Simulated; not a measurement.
# Second-order optical response of GaP

How strongly does GaP double the frequency of light?

Main program and level: unnamed code; DFT, PBE, plane-wave PAW, default files, scalar-relativistic, independent-particle optical response without local fields.

Report form: the programs' logs are mostly left out.

**1. Starting point**

It takes space group F-43m (No. 216, cubic). Conventional cell: a = 5.451 Å, b = 5.451 Å, c = 5.451 Å, α = 90.00°, β = 90.00°, γ = 90.00°. Nearest to Ga lie 4 P at 2.36 Å. P has 4 Ga at 2.36 Å nearest. Farther neighbours are not listed.

**2. Ground state and bands**

First the ground state: is it a metal or has it a gap?

This step: DFT, PBE, plane-wave PAW, default files, scalar-relativistic, ground state.

Contents of input.yaml:

```yaml
crystal:
  lattice:
    - [0.0, 2.72525, 2.72525]
    - [2.72525, 0.0, 2.72525]
    - [2.72525, 2.72525, 0.0]
  atoms:
    - { symbol: Ga, position: [0.0, 0.0, 0.0] }
    - { symbol: P, position: [0.75, 0.75, 0.75] }
kpoints:
  mp_grid: { grid: [7, 7, 7] }
  band_path:
    path:
      - [[0.0, 0.0, 0.0], [0.5, 0.0, 0.5], [0.5, 0.25, 0.75], [0.375, 0.375, 0.75], [0.0, 0.0, 0.0], [0.5, 0.5, 0.5], [0.625, 0.25, 0.625], [0.5, 0.25, 0.75], [0.5, 0.5, 0.5], [0.375, 0.375, 0.75]]
      - [[0.625, 0.25, 0.625], [0.5, 0.0, 0.5]]
    npoints: 7
scf:
  occupations: { method: fermi_dirac, width: 0.05 }
  n_extra_bands: 6
hamiltonian:
  xc: pbe
  pseudopotentials: { kind: paw }
output:
  forces: true
  stress: true
  populations: true
  write_bands: true
  write_density: true
  write_potential: true
  elf: true
  volumetric_format: npy
```

Launch:

```bash
dft run input.yaml --threads 4 --pin off --max-ram 8192MiB --backend cpu --events-out ev --progress --plain --runs-dir out
```

Elapsed: 1.4 s, on 4 threads of Arm Neoverse V2, shared host; peak memory 0.31 GiB; 3.8 s of CPU time.

Read-outs, printed or worked out from the files:

```
free energy                  : -4539.5442 eV
Fermi energy                 : 7.864 eV
gap by band count            : 1.591 eV
electrons                    : 18
symmetry operations          : 24
pressure                     : 2.510 GPa
volume                       : 40.48 Å³
gap on the path              : 1.591 eV
least direct gap on the path : 1.828 eV
```

There is a gap, 1.59 eV on the path. The cell is left with a pressure of 2.5 GPa, as it stands unrelaxed at this level.

**3. Spectrum**

The spectrum is a sum over vertical transitions between filled and empty bands at the fixed density, so many empty bands are needed.

This step: DFT, PBE, plane-wave PAW, default files, scalar-relativistic, independent-particle optical response without local fields.

input.yaml, the sections that differ from step 2:

```yaml
kpoints:
  mp_grid: { grid: [7, 7, 7] }
scf:
  occupations: { method: fixed }
output:
  optics:
    e_range: [0, 20]
    de: 0.05
    sigma: 0.1
    nscf_kmesh: { grid: [10, 10, 10] }
    bands: { spectra_wanted_up_to: 20 }
# crystal, hamiltonian: as in step 2
```

Wall time 6.7 s (4 threads); peak memory 0.57 GiB.

This step gave:

- electronic dielectric constant ε∞, mean over x, y and z (by symmetry where fewer were run): 10.89
- absorption onset, first axis (α over 10⁴ cm⁻¹, or the direct gap if that lies higher): 1.905 eV
- main peak of Im epsilon, first axis: 4.479 eV
- centre of weight of the strongest loss peak in the window: 15.98 eV
- photocurrent from vertical transitions in a film 500 nm thick on a perfect mirror (two passes), AM1.5G, no front reflection, all carriers collected: 16.68 mA/cm²
- least direct gap on the mesh: 1.828 eV
- bands summed: 30
- spectra valid up to: 29.20 eV
- program's estimate of the k-sum error in Im epsilon: 0.27 %
- electrons in the f-sum: 8.717

The Im ε, any direction has structure finer than the step of the table below, so its rows give means over 0.5 eV, whole bins alone (the curve runs from 0 to 20 eV). Peaks (eV: height): 4.50: 41.8.

Table of Im ε, any direction by photon energy; means over each step:

photon energy (eV), Im ε, any direction and a bar:
```
      1.5        0.0 
      2.0        0.6 #
      2.5        2.3 ##
      3.0       12.5 ############
      3.5       11.3 ###########
      4.0       17.7 #################
      4.5       31.2 ##############################
      5.0       14.8 ##############
      5.5       12.1 ############
      6.0       10.6 ##########
      6.5        6.6 ######
      7.0        4.6 ####
      7.5        3.4 ###
      8.0        2.6 ###
      8.5        2.6 ##
      9.0        2.2 ##
      9.5        1.6 ##
     10.0        1.5 #
     10.5        1.1 #
     11.0        0.9 #
     11.5        0.7 #
     12.0        0.6 #
     12.5        0.5 #
     13.0        0.4 
     13.5        0.4 
     14.0        0.3 
     14.5        0.3 
     15.0        0.2 
     15.5        0.2 
     16.0        0.2 
     16.5        0.2 
     17.0        0.2 
     17.5        0.2 
     18.0        0.2 
     18.5        0.2 
     19.0        0.3 
     19.5        0.2
```

**4. Second-order susceptibility**

The static χ(2) follows from first-order wave functions by the 2n+1 theorem, local fields included.

This step: DFT, PBE, plane-wave PAW, default files, scalar-relativistic, static second-order response by perturbation theory.

input.yaml, the sections that differ from step 3:

```yaml
dielectric:
  raman: true
# crystal, kpoints, scf, hamiltonian: as in step 3
# output: removed
```

It took 54 s on 4 threads; peak memory 0.87 GiB.

Numbers from this step:

* largest chi(2) component at low energy: 112.7 pm/V

Static second-order susceptibility; symmetry ties some of these components together. Chi2, by row:

```tsv
component	χ(2) (pm/V)	d (pm/V)
xyz	-112.7	-56.37
```

**5. What came out**

```
gap on the path                                                                                                                                     : 1.59 eV
least direct gap on the path                                                                                                                        : 1.83 eV
electronic dielectric constant ε∞, mean over x, y and z (by symmetry where fewer were run) (independent particles)                                  : 10.9
absorption onset, first axis (α over 10⁴ cm⁻¹, or the direct gap if that lies higher)                                                               : 1.90 eV
main peak of Im epsilon, first axis                                                                                                                 : 4.48 eV
centre of weight of the strongest loss peak in the window, first axis                                                                               : 16.0 eV
photocurrent from vertical transitions in a film 500 nm thick on a perfect mirror (two passes), AM1.5G, no front reflection, all carriers collected : 16.7 mA/cm²
largest chi(2) component at low energy (second-order susceptibility)                                                                                : 113 pm/V
```

The largest component at low energy is 113 pm/V. In the base spectrum excitons and phonon-assisted transitions are missing, and so are local fields; PBE gaps are as a rule too small, which pulls the onset down and ε∞ up. In the base run ε includes the program's bounded estimate of what the bands above those summed add.

[Logs are printed without paths, hosts, clocks, repeated set-up lines and the standing remarks that a program may print on its own settings, such as how far it seeks lower states.]

[Hosts, paths, dates, database ids (printed as entryN), source tags and the programs' standing remarks are cut or masked in the printed files.]
